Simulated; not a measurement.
# LiLuO2 (I4_1/amd): what size, symmetry and threads cost in G0W0, part 2 of 2

Aim: time one G0W0 calculation on LiLuO2 (I4_1/amd) in larger cells, without symmetry and on fewer threads.

G0W0 on LDA, plane waves, PAW. Known limits of the many-body steps: not at the basis limit; no spin-orbit coupling.

So far. Step 7 (8 threads, 4×4×4 mesh): Against the run with 4×4×4 mesh, 97 empty bands, screening to 60 eV, the gap moves by +0.000 eV. Step 8 (16 atoms (2×1×1 cells), 2×4×4 mesh): The gap on the mesh goes from 3.95 eV to 6.64 eV, a correction of +2.69 eV. Between the two edge states, bare exchange in place of the xc potential would open the gap by 12.68 eV, and correlation takes back 10.00 eV.

In doubt: one-shot GW on d or f shells is unsure, so the values of those runs are not to be relied on.

## (9) 32 atoms (2×2×1 cells), 2×2×4 mesh

Input file input.yaml:

```yaml
crystal:
  lattice:
    - [-4.30961506, 4.30961506, 9.95603152]
    - [4.30961506, -4.30961506, 9.95603152]
    - [2.15480753, 2.15480753, -4.97801576]
  atoms:
    - { symbol: Li, position: [0.125, 0.375, 0.5] }
    - { symbol: Li, position: [0.25, 0.25, 0.0] }
    - { symbol: Lu, position: [0.0, 0.0, 0.0] }
    - { symbol: Lu, position: [0.375, 0.125, 0.5] }
    - { symbol: O, position: [0.38805935, 0.38805935, 0.0] }
    - { symbol: O, position: [0.11194065, 0.11194065, 0.0] }
    - { symbol: O, position: [0.26305935, 0.01305935, 0.5] }
    - { symbol: O, position: [0.48694065, 0.23694065, 0.5] }
    - { symbol: Li, position: [0.125, 0.875, 0.5] }
    - { symbol: Li, position: [0.25, 0.75, 0.0] }
    - { symbol: Lu, position: [0.0, 0.5, 0.0] }
    - { symbol: Lu, position: [0.375, 0.625, 0.5] }
    - { symbol: O, position: [0.38805935, 0.88805935, 0.0] }
    - { symbol: O, position: [0.11194065, 0.61194065, 0.0] }
    - { symbol: O, position: [0.26305935, 0.51305935, 0.5] }
    - { symbol: O, position: [0.48694065, 0.73694065, 0.5] }
    - { symbol: Li, position: [0.625, 0.375, 0.5] }
    - { symbol: Li, position: [0.75, 0.25, 0.0] }
    - { symbol: Lu, position: [0.5, 0.0, 0.0] }
    - { symbol: Lu, position: [0.875, 0.125, 0.5] }
    - { symbol: O, position: [0.88805935, 0.38805935, 0.0] }
    - { symbol: O, position: [0.61194065, 0.11194065, 0.0] }
    - { symbol: O, position: [0.76305935, 0.01305935, 0.5] }
    - { symbol: O, position: [0.98694065, 0.23694065, 0.5] }
    - { symbol: Li, position: [0.625, 0.875, 0.5] }
    - { symbol: Li, position: [0.75, 0.75, 0.0] }
    - { symbol: Lu, position: [0.5, 0.5, 0.0] }
    - { symbol: Lu, position: [0.875, 0.625, 0.5] }
    - { symbol: O, position: [0.88805935, 0.88805935, 0.0] }
    - { symbol: O, position: [0.61194065, 0.61194065, 0.0] }
    - { symbol: O, position: [0.76305935, 0.51305935, 0.5] }
    - { symbol: O, position: [0.98694065, 0.73694065, 0.5] }
kpoints:
  mp_grid: { grid: [2, 2, 4] }
hamiltonian:
  xc: lda
scf:
  occupations: { method: fixed }
gw:
  n_empty_bands: 388
  ecut_chi: 60.0
  qp_bands: [v1, c1]
  qp_kpoints: band_edges
  screening: { model: contour_deformation }
```

On the command line:

```sh
$ dft run input.yaml --threads 16 --pin off --max-ram 36864MiB --backend cpu --events-out ev --progress --plain --runs-dir out
```

Numbers of over 12 decimals in the logs are rounded to 6 here.

Log:

```text
[...]
Crystal: 32 atoms, lattice volume = 369.822 Å³
Basis set: ecut = 420 eV, 7231 PW (Γ)
Bands: 192, of which v1, the nominal top of the filled ones, is band 160 counted from 1 (159 counted from 0)
Symmetry: 16 space group operations
[...]
k-points: 9 of 16
[...]
3   161     14.6527    -8.3786    -3.8053   -13.3740  0.8302    15.8554    15.8428  root
[...]
7   160      9.6853   -42.8979     6.1430   -35.1466  0.7712     8.0428     8.0769  root
     7   161     14.3329    -8.4644    -4.1074   -14.1554  0.8347    15.9392    15.9164  root
     8   160      9.2601   -44.1628     6.2672   -36.0540  0.7669     7.3700     7.4186  root
     8   161     14.9204   -10.0114    -3.8835   -15.5279  0.8230    16.5792    16.5534  root
[key lines of the parts left out:]
SCF converged after 8 iterations
Free energy (F): -126498.268096 eV
Fermi energy:    9.728822 eV
```

Run time: 8.1 min. Hardware: 16 threads of Arm Neoverse N1, shared host; peak memory 7.2 GiB.

Numbers from this step:

| Item | Value |
| --- | --- |
| bands summed | 548 |
| RPA ε∞ on this mesh (eigenvalues) | 3.891, 3.891, 3.950 |
| plane waves in the screening matrix | 403 |
| G0W0 gap on the mesh | 6.641 eV |
| k of the valence top | 0, 0, 0 |
| k of the conduction bottom | 0, 0, 0 |
| starting gap on the mesh | 3.954 eV |
| least direct G0W0 gap on the computed points | 6.641 eV |

The gap on the mesh goes from 3.95 eV to 6.64 eV, a correction of +2.69 eV. Between the two edge states, bare exchange in place of the xc potential would open the gap by 12.68 eV, and correlation takes back 10.00 eV.

## (10) 64 atoms (2×2×2 cells), 2×2×2 mesh

Input file input.yaml:

```yaml
crystal:
  lattice:
    - [-4.30961506, 4.30961506, 9.95603152]
    - [4.30961506, -4.30961506, 9.95603152]
    - [4.30961506, 4.30961506, -9.95603152]
  atoms:
    - { symbol: Li, position: [0.125, 0.375, 0.25] }
    - { symbol: Li, position: [0.25, 0.25, 0.0] }
    - { symbol: Lu, position: [0.0, 0.0, 0.0] }
    - { symbol: Lu, position: [0.375, 0.125, 0.25] }
    - { symbol: O, position: [0.38805935, 0.38805935, 0.0] }
    - { symbol: O, position: [0.11194065, 0.11194065, 0.0] }
    - { symbol: O, position: [0.26305935, 0.01305935, 0.25] }
    - { symbol: O, position: [0.48694065, 0.23694065, 0.25] }
    - { symbol: Li, position: [0.125, 0.375, 0.75] }
    - { symbol: Li, position: [0.25, 0.25, 0.5] }
    - { symbol: Lu, position: [0.0, 0.0, 0.5] }
    - { symbol: Lu, position: [0.375, 0.125, 0.75] }
    - { symbol: O, position: [0.38805935, 0.38805935, 0.5] }
    - { symbol: O, position: [0.11194065, 0.11194065, 0.5] }
    - { symbol: O, position: [0.26305935, 0.01305935, 0.75] }
    - { symbol: O, position: [0.48694065, 0.23694065, 0.75] }
    - { symbol: Li, position: [0.125, 0.875, 0.25] }
    - { symbol: Li, position: [0.25, 0.75, 0.0] }
    - { symbol: Lu, position: [0.0, 0.5, 0.0] }
    - { symbol: Lu, position: [0.375, 0.625, 0.25] }
    - { symbol: O, position: [0.38805935, 0.88805935, 0.0] }
    - { symbol: O, position: [0.11194065, 0.61194065, 0.0] }
    - { symbol: O, position: [0.26305935, 0.51305935, 0.25] }
    - { symbol: O, position: [0.48694065, 0.73694065, 0.25] }
    - { symbol: Li, position: [0.125, 0.875, 0.75] }
    - { symbol: Li, position: [0.25, 0.75, 0.5] }
    - { symbol: Lu, position: [0.0, 0.5, 0.5] }
    - { symbol: Lu, position: [0.375, 0.625, 0.75] }
    - { symbol: O, position: [0.38805935, 0.88805935, 0.5] }
    - { symbol: O, position: [0.11194065, 0.61194065, 0.5] }
    - { symbol: O, position: [0.26305935, 0.51305935, 0.75] }
    - { symbol: O, position: [0.48694065, 0.73694065, 0.75] }
    - { symbol: Li, position: [0.625, 0.375, 0.25] }
    - { symbol: Li, position: [0.75, 0.25, 0.0] }
    - { symbol: Lu, position: [0.5, 0.0, 0.0] }
    - { symbol: Lu, position: [0.875, 0.125, 0.25] }
    - { symbol: O, position: [0.88805935, 0.38805935, 0.0] }
    - { symbol: O, position: [0.61194065, 0.11194065, 0.0] }
    - { symbol: O, position: [0.76305935, 0.01305935, 0.25] }
    - { symbol: O, position: [0.98694065, 0.23694065, 0.25] }
    - { symbol: Li, position: [0.625, 0.375, 0.75] }
    - { symbol: Li, position: [0.75, 0.25, 0.5] }
    - { symbol: Lu, position: [0.5, 0.0, 0.5] }
    - { symbol: Lu, position: [0.875, 0.125, 0.75] }
    - { symbol: O, position: [0.88805935, 0.38805935, 0.5] }
    - { symbol: O, position: [0.61194065, 0.11194065, 0.5] }
    - { symbol: O, position: [0.76305935, 0.01305935, 0.75] }
    - { symbol: O, position: [0.98694065, 0.23694065, 0.75] }
    - { symbol: Li, position: [0.625, 0.875, 0.25] }
    - { symbol: Li, position: [0.75, 0.75, 0.0] }
    - { symbol: Lu, position: [0.5, 0.5, 0.0] }
    - { symbol: Lu, position: [0.875, 0.625, 0.25] }
    - { symbol: O, position: [0.88805935, 0.88805935, 0.0] }
    - { symbol: O, position: [0.61194065, 0.61194065, 0.0] }
    - { symbol: O, position: [0.76305935, 0.51305935, 0.25] }
    - { symbol: O, position: [0.98694065, 0.73694065, 0.25] }
    - { symbol: Li, position: [0.625, 0.875, 0.75] }
    - { symbol: Li, position: [0.75, 0.75, 0.5] }
    - { symbol: Lu, position: [0.5, 0.5, 0.5] }
    - { symbol: Lu, position: [0.875, 0.625, 0.75] }
    - { symbol: O, position: [0.88805935, 0.88805935, 0.5] }
    - { symbol: O, position: [0.61194065, 0.61194065, 0.5] }
    - { symbol: O, position: [0.76305935, 0.51305935, 0.75] }
    - { symbol: O, position: [0.98694065, 0.73694065, 0.75] }
kpoints:
  mp_grid: { grid: [2, 2, 2] }
hamiltonian:
  xc: lda
scf:
  occupations: { method: fixed }
gw:
  n_empty_bands: 776
  ecut_chi: 60.0
  qp_bands: [v1, c1]
  qp_kpoints: band_edges
  screening: { model: contour_deformation }
```

Log:

```text
[...]
Crystal: 64 atoms, lattice volume = 739.645 Å³
Basis set: ecut = 420 eV, 14485 PW (Γ)
Bands: 384, of which v1, the nominal top of the filled ones, is band 320 counted from 1 (319 counted from 0)
Symmetry: 128 space group operations
[...]
k-points: 4 of 8
[...]
1   320      9.3013   -44.0964     6.2329   -36.0322  0.7675     7.4223     7.4699  root
     1   321     14.9204   -10.0114    -3.8835   -15.5280  0.8230    16.5792    16.5534  root
     2   320      9.6257   -43.3428     6.1940   -35.4928  0.7709     7.9330     7.9697  root
     2   321     14.6276    -9.8889    -3.8657   -15.3365  0.8272    16.2327    16.2096  root
     3   320      9.6853   -42.8985     6.1431   -35.1471  0.7712     8.0429     8.0770  root
     3   321     14.3328    -8.4644    -4.1078   -14.1554  0.8347    15.9388    15.9160  root
[key lines of the parts left out:]
SCF converged after 9 iterations
Free energy (F): -252996.536193 eV
Fermi energy:    9.728840 eV
```

Run time: 15 min. Hardware: 16 threads; peak memory 16 GiB; 3.7 h of CPU time.

Numbers from this step:

```
bands summed                                 : 1096
RPA ε∞ on this mesh (eigenvalues)            : 3.891, 3.891, 3.950
plane waves in the screening matrix          : 793
G0W0 gap on the mesh                         : 6.641 eV
k of the valence top                         : 0, 0, 0
k of the conduction bottom                   : 0, 0, 0
starting gap on the mesh                     : 3.954 eV
least direct G0W0 gap on the computed points : 6.641 eV
```

The gap on the mesh goes from 3.95 eV to 6.64 eV, a correction of +2.69 eV. Between the two edge states, bare exchange in place of the xc potential would open the gap by 12.68 eV, and correlation takes back 10.00 eV.

## (11) The runs together

A supercell on the folded mesh samples the same points as the primitive cell, so the gap should stay. Times are wall times on shared hardware, named with each run.

```tsv
run	mesh	irreducible k	bands	screening plane waves	threads	gap (eV)	time	CPU time	host memory (GiB)
8 atoms (1×1×1 cells)	4×4×4	13	137	103	16	6.641	22 s	4.5 min	0.95
no symmetry	4×4×4	36	137	103	16	6.641	2.2 min	27 min	1.8
1 thread	4×4×4	13	137	103	1	6.641	3.9 min	3.9 min	0.42
2 threads	4×4×4	13	137	103	2	6.641	2 min	4 min	0.43
4 threads	4×4×4	13	137	103	4	6.641	64 s	4 min	0.52
8 threads	4×4×4	13	137	103	8	6.641	34 s	4.1 min	0.72
16 atoms (2×1×1 cells)	2×4×4	14	274	201	16	6.641	2.2 min	32 min	3.1
32 atoms (2×2×1 cells)	2×2×4	9	548	403	16	6.641	8.1 min	1.9 h	7.2
64 atoms (2×2×2 cells)	2×2×2	4	1096	793	16	6.641	15 min	3.7 h	16
```

## (12) What came out

```
8 atoms (1×1×1 cells)  : 22 s, gap 6.64 eV
no symmetry            : 2.2 min, gap 6.64 eV
1 thread               : 3.9 min, gap 6.64 eV
2 threads              : 2 min, gap 6.64 eV
4 threads              : 64 s, gap 6.64 eV
8 threads              : 34 s, gap 6.64 eV
16 atoms (2×1×1 cells) : 2.2 min, gap 6.64 eV
32 atoms (2×2×1 cells) : 8.1 min, gap 6.64 eV
64 atoms (2×2×2 cells) : 15 min, gap 6.64 eV
```

**Reading.** From 8 to 64 atoms the gap stays within 0.000 eV, while the time grows 41-fold. Without symmetry the mesh holds 36 points in place of 13, the run takes 6.1 times as long and the gap changes by +0.0001 eV. Going from 1 to 16 threads speeds the run 11-fold, an efficiency of about 66 %. The host was shared, so single times are good to a factor of about two.

[Paths, hosts, dates, memory and timing lines, banners, echoed tables and standing remarks are left out of the program output.]

[Logs are printed without paths, hosts, clocks, repeated set-up lines and the standing remarks that a program may print on its own settings, such as how far it seeks lower states.]

[Runs of the session that timed out or met a known fault of the program may be left out.]

[Cells called generated may have been cut or substituted from an entry of the Crystallography Open Database or the Materials Project.]

[Hosts, paths, dates, database ids (printed as entryN), source tags and the programs' standing remarks are cut or masked in the printed files.]
